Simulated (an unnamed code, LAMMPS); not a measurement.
## Molecular dynamics of glassy CaAl2SiO6 (110 atoms)

Aim: follow glassy CaAl2SiO6 (110 atoms) for a short time with forces from DFT, then look at structure and electrons in the last frame.

Main program and level: unnamed code; Kohn-Sham DFT, PBEsol, PAW (set soft_2), plane waves.

**Experiments to compare with.** A Ca0.33Al0.67Si0.33O2 glass plate was measured by high-energy x-ray diffraction at 20 K and the Si-O distance was fitted in the PDF (“Polyhedral units and network connectivity in calcium aluminosilicate glasses from high-energy x-ray diffraction”, 2000, arxiv:cond-mat/0007490): nearest Si–O distance 1.6 Å; nearest Al–O distance 1.75 Å; number of O about Al 3.95; nearest Ca–O distance 2.34 Å; number of O about Ca 5.3.

## 1. Set-up

The cell holds 110 atoms: 22 Al, 11 Ca, 66 O and 11 Si. Its edges and angles: a = 10.972 Å, b = 10.972 Å, c = 10.972 Å, α = 90.0°, β = 90.0°, γ = 90.0°. 110 atoms (22 Al, 11 Ca, 66 O, 11 Si) placed at random at 2.9 g/cm³, melted at 4500 K for 20 ps at fixed volume with the Morse and Coulomb pair potential with partial charges (Pedone, Malavasi, Menziani, Cormack and Segre, J. Phys. Chem. B 110, 11780 (2006)). Quenched from 4500 K to 300 K at 10 K/ps and fixed volume, held 20 ps at zero pressure.

What the set-up can't give: The quench rate of 10 K/ps far exceeds what a furnace or splat quench reaches, so expect more defects and frozen-in strain than in a real sample. The starting topology of bonds comes from the classical model. Sampling is at Γ alone, for a cell whose shortest periodic width is 11 Å.

## 2. The classical run that made the cell

A classical potential makes the cell.

This step: classical MD, Morse and Coulomb pair potential with partial charges (Pedone, Malavasi, Menziani, Cormack and Segre, J. Phys. Chem. B 110, 11780 (2006)) (LAMMPS 22 Jul 2025 - Update 4).

The input, in.lmp:

```
# melt-quench of Al22Ca11O66Si11
units metal
atom_style charge
boundary p p p
region box block 0 11.1194 0 11.1194 0 11.1194
create_box 4 box
mass 1 26.9815   # Al
mass 2 40.0780   # Ca
mass 3 15.9990   # O
mass 4 28.0850   # Si
create_atoms 1 random 22 847091 NULL overlap 1.5 maxtry 2000
create_atoms 2 random 11 847098 NULL overlap 1.5 maxtry 2000
create_atoms 3 random 66 847105 NULL overlap 1.5 maxtry 2000
create_atoms 4 random 11 847112 NULL overlap 1.5 maxtry 2000
pair_style hybrid/overlay pedone 5.5 coul/long 8.0
pair_coeff * * coul/long
pair_coeff 1 3 pedone 0.361581 1.900442 2.164818 0.9   # Al-O
pair_coeff 2 3 pedone 0.030211 2.241334 2.923245 5   # Ca-O
pair_coeff 3 3 pedone 0.042395 1.379316 3.618701 22   # O-O
pair_coeff 3 4 pedone 0.340554 2.006700 2.100000 1   # Si-O
set type 1 charge 1.8
set type 2 charge 1.2
set type 3 charge -1.2
set type 4 charge 2.4
kspace_style pppm 1.0e-4
neigh_modify delay 0 every 1 check yes
thermo_style custom step time temp pe press density
thermo_modify norm yes
timestep 0.002
thermo 100
min_style cg
minimize 1e-4 1e-4 200 2000
reset_timestep 0
velocity all create 4500 847092 mom yes dist gaussian
# [... 11 lines left out ...]
fix md all nvt temp 4500 300 0.2
run 210000 post no
unfix md
thermo 3333
fix md all npt temp 300 300 0.2 iso 0 0 2
run 10000 post no
unfix md
write_dump all custom glass.dump id type xs ys zs modify sort id
```

Run with:

```bash
$ lmp -in in.lmp -log none -nocite
```

Numbers of over 12 decimals in the logs are rounded to 6 here.

Output:

```text
LAMMPS (22 Jul 2025 - Update 4)
Created orthogonal box = (0 0 0) to (11.1194 11.1194 11.1194)
Created 22 atoms
Created 11 atoms
Created 66 atoms
Created 11 atoms
PPPM initialization ...
  G vector (1/distance) = 0.38060271
  grid = 12 12 12
  estimated relative force accuracy = 5.9420136e-05
   Step          Time           Temp          PotEng         Press         Density
         0   0              0             -0.277549       907287.51      2.8979652
        98   0.196          0             -13.472875     -24796.345      2.8979652
Minimization stats:
  Stopping criterion = energy tolerance
[... 17 lines left out ...]
[... 1 line left out ...]
   Step          Time           Temp          PotEng         Press         Density
[... 12 lines left out ...]
   Step          Time           Temp          PotEng         Press         Density
[... 1 line left out ...]
    223311   446.622        308.0959      -13.542166     -2141.6503      3.0107381
    226644   453.288        287.0958      -13.532876     -2296.965       3.0405243
    229977   459.954        285.12107     -13.53971       7721.1973      3.0441286
    231000   462            320.76734     -13.53241      -12960.492      3.0166766
```

## 3. Single point at the start

A single point comes first, to see the forces before anything moves.

The input, input.yaml:

```yaml
crystal:
  lattice:
    - [10.97159, 0.0, 0.0]
    - [0.0, 10.97159, 0.0]
    - [0.0, 0.0, 10.97159]
  atoms:
    - { symbol: Al, position: [0.87022, 0.34175, 0.71248] }
    - { symbol: Al, position: [0.24888, 0.97124, 0.15342] }
    - { symbol: Al, position: [0.1103, 0.64385, 0.45646] }
    - { symbol: Al, position: [0.26766, 0.01355, 0.44217] }
    - { symbol: Al, position: [0.85164, 0.60948, 0.10061] }
    - { symbol: Al, position: [0.52539, 0.14642, 0.35134] }
    - { symbol: Al, position: [0.88079, 0.78011, 0.59094] }
    - { symbol: Al, position: [0.66065, 0.37036, 0.51655] }
    - { symbol: Al, position: [0.67565, 0.89049, 0.44902] }
    - { symbol: Al, position: [0.60183, 0.06319, 0.06916] }
    - { symbol: Al, position: [0.36878, 0.68083, 0.31381] }
    - { symbol: Al, position: [0.38414, 0.22744, 0.1524] }
    - { symbol: Al, position: [0.62136, 0.78276, 0.19099] }
    - { symbol: Al, position: [0.29466, 0.89128, 0.88] }
    - { symbol: Al, position: [0.17538, 0.14736, 0.96952] }
    - { symbol: Al, position: [0.79512, 0.10821, 0.30774] }
    - { symbol: Al, position: [0.9871, 0.31633, 0.09346] }
    - { symbol: Al, position: [0.96007, 0.01862, 0.07038] }
    - { symbol: Al, position: [0.40984, 0.1753, 0.58086] }
    - { symbol: Al, position: [0.98516, 0.47772, 0.8945] }
    - { symbol: Al, position: [0.4724, 0.66572, 0.79374] }
    - { symbol: Al, position: [0.44601, 0.48801, 0.62326] }
    - { symbol: Ca, position: [0.83385, 0.62262, 0.37029] }
    - { symbol: Ca, position: [0.70963, 0.10553, 0.59073] }
    - { symbol: Ca, position: [0.71825, 0.80374, 0.92634] }
    - { symbol: Ca, position: [0.85966, 0.0161, 0.79273] }
    - { symbol: Ca, position: [0.06934, 0.77081, 0.00297] }
    - { symbol: Ca, position: [0.02266, 0.88292, 0.31329] }
    - { symbol: Ca, position: [0.12353, 0.55855, 0.19545] }
    - { symbol: Ca, position: [0.17428, 0.30018, 0.68951] }
    - { symbol: Ca, position: [0.26666, 0.47304, 0.93799] }
    - { symbol: Ca, position: [0.15729, 0.9669, 0.6825] }
    - { symbol: Ca, position: [0.46372, 0.28511, 0.83189] }
    - { symbol: O, position: [0.31313, 0.88265, 0.03956] }
    - { symbol: O, position: [0.20726, 0.68357, 0.34619] }
    - { symbol: O, position: [0.04475, 0.27027, 0.49847] }
    - { symbol: O, position: [0.69749, 0.45751, 0.3937] }
    - { symbol: O, position: [0.00809, 0.35214, 0.7885] }
    - { symbol: O, position: [0.20378, 0.77746, 0.80383] }
    - { symbol: O, position: [0.01881, 0.49511, 0.40516] }
    - { symbol: O, position: [0.24701, 0.66485, 0.06513] }
    - { symbol: O, position: [0.77772, 0.22498, 0.80431] }
    - { symbol: O, position: [0.80102, 0.89868, 0.55142] }
    - { symbol: O, position: [0.7584, 0.26846, 0.26956] }
    - { symbol: O, position: [0.25034, 0.25503, 0.88678] }
    - { symbol: O, position: [0.72033, 0.16154, 0.02187] }
    - { symbol: O, position: [0.08152, 0.42656, 0.03874] }
    - { symbol: O, position: [0.65118, 0.95772, 0.80751] }
    - { symbol: O, position: [0.97145, 0.09813, 0.6513] }
    - { symbol: O, position: [0.4187, 0.4898, 0.4633] }
    - { symbol: O, position: [0.70599, 0.78302, 0.33887] }
    - { symbol: O, position: [0.65459, 0.03639, 0.36966] }
    - { symbol: O, position: [0.70723, 0.67403, 0.1064] }
    - { symbol: O, position: [0.09877, 0.02895, 0.46136] }
    - { symbol: O, position: [0.26991, 0.94366, 0.30036] }
    - { symbol: O, position: [0.09997, 0.57056, 0.82146] }
    - { symbol: O, position: [0.42041, 0.51874, 0.76975] }
    - { symbol: O, position: [0.88409, 0.11439, 0.43239] }
    - { symbol: O, position: [0.45635, 0.74491, 0.16952] }
    - { symbol: O, position: [0.4134, 0.08547, 0.44902] }
    - { symbol: O, position: [0.29675, 0.87876, 0.5457] }
    - { symbol: O, position: [0.42842, 0.70304, 0.64066] }
    - { symbol: O, position: [0.98198, 0.74333, 0.46264] }
    - { symbol: O, position: [0.15469, 0.62646, 0.59867] }
    - { symbol: O, position: [0.9629, 0.69049, 0.18604] }
    - { symbol: O, position: [0.46996, 0.55394, 0.01377] }
    - { symbol: O, position: [0.02315, 0.15805, 0.01516] }
    - { symbol: O, position: [0.61826, 0.47834, 0.63479] }
    - { symbol: O, position: [0.45301, 0.75191, 0.41326] }
    - { symbol: O, position: [0.26247, 0.1307, 0.11834] }
    - { symbol: O, position: [0.5543, 0.893, 0.55219] }
    - { symbol: O, position: [0.87162, 0.03151, 0.19197] }
    - { symbol: O, position: [0.83944, 0.49076, 0.20386] }
    - { symbol: O, position: [0.21278, 0.38473, 0.39089] }
    - { symbol: O, position: [0.40546, 0.93558, 0.7772] }
    - { symbol: O, position: [0.09281, 0.94808, 0.13215] }
    - { symbol: O, position: [0.35528, 0.53193, 0.25696] }
    - { symbol: O, position: [0.61558, 0.41514, 0.17018] }
    [... 26 atom lines left out ...]
    - { symbol: Si, position: [0.42993, 0.81599, 0.54571] }
    - { symbol: Si, position: [0.74596, 0.27566, 0.93848] }
    - { symbol: Si, position: [0.53609, 0.4349, 0.04354] }
    - { symbol: Si, position: [0.71275, 0.56632, 0.70069] }
    - { symbol: Si, position: [0.72792, 0.40527, 0.25239] }
    - { symbol: Si, position: [0.11614, 0.68414, 0.72842] }
kpoints:
  mp_grid: { grid: [1, 1, 1] }
hamiltonian:
  xc: pbesol
scf:
  occupations: { method: gaussian, width: 0.025 }
output:
  forces: true
```

Run with:

```bash
$ dft run input.yaml --threads 4 --pin off --max-ram 8192MiB --backend cpu --events-out ev --progress --plain --runs-dir out
```

Output:

```text
Engine: dft, aarch64-unknown-linux-gnu
Pseudopotentials: kind: paw
Pseudopotential: Al, paw, valence charge 3, recommended cutoff 420 eV (normal), Al.paw
Pseudopotential: Ca, paw, valence charge 10, recommended cutoff 420 eV (normal), Ca.paw
Pseudopotential: O, paw, valence charge 6, recommended cutoff 420 eV (normal), O.paw
Pseudopotential: Si, paw, valence charge 4, recommended cutoff 420 eV (normal), Si.paw
Functional definition: PBEsol
  exchange = pbesol_x
  correlation = pbesol_c
Crystal: 110 atoms, lattice volume = 1320.714 Å³
Basis set: ecut = 420 eV, 25725 PW (Γ), exchange–correlation on 150×150×150 points (8 copies of the dense FFT grid, shifted against one another)
Bands: 418, of which v1, the nominal top of the filled ones, is band 308 counted from 1 (307 counted from 0)
Symmetry: 1 space group operations
Space group: P1 (ITA 1), of the structure as read, at distance tolerance 1.1e-4 Å
k-points: 1
Non-local potential: Al, projectors of the file, l = 0: 2, l = 1: 2, l = 2: 1
Non-local potential: Ca, projectors of the file, l = 0: 3, l = 1: 2, l = 2: 2
Non-local potential: O, projectors of the file, l = 0: 2, l = 1: 2, l = 2: 1
Non-local potential: Si, projectors of the file, l = 0: 2, l = 1: 2, l = 2: 2
PAW form: soft (Blöchl's): semilocal exchange-correlation on the pseudo side does not see the compensation charge
PAW frozen core: Al, regenerated for the run's functional, and the local potential with it (the file was generated under x = pbe(κ = 0.804, μ = 0.219515), c = pbe(β = 0.066725))
PAW frozen core: Ca, regenerated for the run's functional, and the local potential with it (the file was generated under x = pbe(κ = 0.804, μ = 0.219515), c = pbe(β = 0.066725))
PAW frozen core: O, regenerated for the run's functional, and the local potential with it (the file was generated under x = pbe(κ = 0.804, μ = 0.219515), c = pbe(β = 0.066725))
PAW frozen core: Si, regenerated for the run's functional, and the local potential with it (the file was generated under x = pbe(κ = 0.804, μ = 0.219515), c = pbe(β = 0.066725))
PAW one-centre angular grid: Al, 110 points (default); XC on 64 Gauss nodes
PAW one-centre angular grid: Ca, 110 points (default); XC on 64 Gauss nodes
PAW one-centre angular grid: O, 110 points (default); XC on 64 Gauss nodes
PAW one-centre angular grid: Si, 110 points (default); XC on 64 Gauss nodes
Initial density: superposition of atomic densities (neutral atoms: chi_scale 0, normalization atom), corrected by the library's trained network
Initial wavefunctions: pseudopotential atomic-orbital guess
Functional: x = pbesol(κ = 0.804, μ = 0.123457), c = pbesol(β = 0.046)
SCF iter   1: F=—  HF=-75270.369802 eV  |F-HF|=—  |Δ(HF+E_count)|=         —  Δρ=1.25e-2  dr2=1.69e0  ethr=1.77e-3  ⟨swp⟩=7.0  Hψ=2012  notcnv=0  defer=78
preconditioner: auto → Resta (q_TF=auto, 2.403 Å⁻¹)  ε∞=3.6  [insulator: Δε(μ)=3.762 eV  Ē_g=15.450 eV  σ=0.025 eV  W_gap=1.00  n_scr=304 (ndim 8)  ℏωp=24.9 eV  f_vac=0.046  D(μ)=0.00/eV (n_scr^D=0)  ε∞_Penn≈3.6]
SCF iter   2: F=—  HF=-75269.883416 eV  |F-HF|=—  |Δ(HF+E_count)|=   4.86e-1  Δρ=2.24e-3  dr2=3.88e-2  ethr=2.74e-4  ⟨swp⟩=2.0  Hψ=689  notcnv=0  defer=104
SCF iter   3: F=—  HF=-75269.882366 eV  |F-HF|=—  |Δ(HF+E_count)|=   1.05e-3  Δρ=1.02e-3  dr2=1.21e-2  ethr=6.30e-6  ⟨swp⟩=2.0  Hψ=522  notcnv=0  defer=43
automatic band count: iteration 3 solves 357 bands in place of 418: the levels show a gap, and the empty bands left out lie too high to hold charge; the band table lists the bands solved (type scf.n_extra_bands for more)
SCF iter   4: F=—  HF=-75269.884329 eV  |F-HF|=—  |Δ(HF+E_count)|=   1.96e-3  Δρ=7.16e-4  dr2=5.88e-3  ethr=1.96e-6  ⟨swp⟩=2.0  Hψ=516  notcnv=0  defer=43
SCF iter   5: F=—  HF=-75269.883615 eV  |F-HF|=—  |Δ(HF+E_count)|=   7.14e-4  Δρ=1.28e-4  dr2=2.69e-4  ethr=9.54e-7  ⟨swp⟩=2.0  Hψ=516  notcnv=0  defer=43
SCF iter   6: F=—  HF=-75269.883715 eV  |F-HF|=—  |Δ(HF+E_count)|=   9.96e-5  Δρ=6.55e-5  dr2=5.28e-5  ethr=4.36e-8  ⟨swp⟩=2.0  Hψ=600  notcnv=0  defer=43
SCF iter   7: F=—  HF=-75269.880941 eV  |F-HF|=—  |Δ(HF+E_count)|=   2.77e-3  Δρ=1.87e-5  dr2=4.71e-6  ethr=8.58e-9  ⟨swp⟩=2.0  Hψ=591  notcnv=0  defer=43
SCF iter   8: F=—  HF=-75269.880945 eV  |F-HF|=—  |Δ(HF+E_count)|=   4.02e-6  Δρ=7.87e-6  dr2=8.14e-7  ethr=7.64e-10  ⟨swp⟩=2.0  Hψ=520  notcnv=0  defer=43
SCF iter   9: F=—  HF=-75269.880946 eV  |F-HF|=—  |Δ(HF+E_count)|=   3.50e-7  Δρ=3.48e-6  dr2=1.51e-7  ethr=1.32e-10  ⟨swp⟩=2.0  Hψ=598  notcnv=0  defer=43
SCF iter  10: F=-75269.880946 eV  HF=-75269.880946 eV  |F-HF|=1.80e-8  |Δ(HF+E_count)|=   7.32e-8  Δρ=1.04e-6  dr2=1.84e-8  ethr=1.62e-11  ⟨swp⟩=4.0  Hψ=1073  notcnv=0
SCF 1 converged in 10 iterations: F = -75269.880946 eV  dr2 = 1.84e-8
  greatest PAW one-centre occupation: 0.996 electrons in one spin orbital (limit 2), on the Ca atom at site 22 (counted from 0), in its partial waves of l = 0
SCF converged after 10 iterations
Free energy (F): -75269.880946 eV
Harris-Foulkes:  -75269.880946 eV  (|F-HF|=1.80e-8)
Internal energy: -75269.880946 eV  (E = F + TS)
E sigma→0 (E₀):  -75269.880946 eV
Fermi energy:    7.049692 eV
--- Per-component energies (eV) ---
  E_band       = -2413.685325
  E_kinetic    = 15867.247278
  E_local      = -36018.816506  (includes V_loc(G=0)·N_el)
  E_nonlocal   = 4398.889070
  E_hartree    = 12937.899594
  E_xc         = -7846.185518
  E_vxc        = -9298.588997  (∫ρ·V_xc dr)
  E_paw        = -34807.661311  (= ΣΔE_a)
  E_vpaw       = -3238.384073  (= ΣTr[D̂ρ^β])
  E_aug_tail   = 0.166581  (compensation charges beyond the density's cutoff)
  E_ewald      = -29805.824098
  E_core_change = 4.403965  (= ΣΔE_core)
  E_smearing   = -0.000000  (= −TS)
  E_closure    = 0.000000  (closes the sum)
  Σ components = -75269.880946   (vs F -75269.880946, Δ=0.00e0)
--- Forces (eV/Å), atoms counted from 1 ---
  atom   1  Al    -1.21671295    -2.16757587    -0.51023682
  atom   2  Al    -0.44857288     0.78064443    -0.63525048
  atom   3  Al    -2.08119874    -0.68502709    -0.53313264
  atom   4  Al    -0.20002999    -0.57731060     1.57828684
  atom   5  Al    -0.45800071     1.05746394     0.75262625
  atom   6  Al     0.13596728     0.31014065     0.21330963
  atom   7  Al     2.43415433    -3.60236691    -0.09744571
  atom   8  Al     0.88176422     0.69927485    -0.36551564
  atom   9  Al    -1.03965655    -0.56751997    -0.08700575
  atom  10  Al    -0.56856764    -0.25696007    -1.08924231
  atom  11  Al    -1.97686328    -0.79923624    -1.01563822
  atom  12  Al     0.27698100    -1.04329813     0.69163731
  atom  13  Al     1.57156456    -0.46454122     0.43145128
  atom  14  Al     1.84467065    -0.45446961     0.68444248
[...]
atom 109  Si     1.83031659     0.58359496     3.11759162
  atom 110  Si    -0.12246782    -0.53178945    -0.28441921
  max |Σ_I F_I| component: 6.61e-5 eV/Å
```

It took 15 s on 4 threads of Arm Neoverse V1, shared host; peak memory 1.8 GiB.

Reading the cycles: dr2 is the Hartree energy of the density residual (eV), the measure of convergence; HF is the Harris–Foulkes estimate of the energy, which meets the free energy F at convergence.

Numbers from this run:

```yaml
free_energy: -75269.8809 eV
free_energy_per_atom: -684.2716 eV/atom
scf_cycles: 10
r_m_s_force_component: 1.296 eV/Å
longest_force: 6.388 eV/Å
fermi_energy: 7.05 eV
```

The r.m.s. force component of 1.3 eV/Å sets the starting point.

Neighbours are counted within 2.27 Å (O-Al), 2.83 Å (O-Ca), 1.95 Å (O-Si).

Length of the force by element and coordination:

```
element  coordination  atoms  mean length of the force (eV/Å)  spread  least   most
     Al           all     22                             1.72   0.949  0.289   4.35
     Al             4     19                             1.78   0.971  0.289   4.35
     Al             5      3                             1.37   0.699  0.400   2.02
     Ca           all     11                            0.870   0.391  0.297   1.55
     Ca             4      1                             1.55       0   1.55   1.55
     Ca             5      2                             1.13  0.0221   1.11   1.15
     Ca             6      3                             0.66   0.259  0.297  0.881
     Ca             7      5                            0.757   0.372  0.297   1.22
      O           all     66                             1.89    1.16  0.227   5.96
      O             2     15                             2.29    1.20  0.680   5.11
      O             3     34                             1.81    1.09  0.227   5.96
      O             4     16                             1.74    1.20  0.357   5.28
      O             5      1                             1.04       0   1.04   1.04
     Si           all     11                             3.05    1.71  0.615   6.39
     Si             3      1                             6.39       0   6.39   6.39
     Si             4     10                             2.71    1.41  0.615   4.49
```

(Continued in part 2 of 3.)

[Logs are printed without paths, hosts, clocks, repeated set-up lines and the standing remarks that a program may print on its own settings, such as how far it seeks lower states.]

[Hosts, paths, dates, database ids (printed as entryN), source tags and the programs' standing remarks are cut or masked in the printed files.]
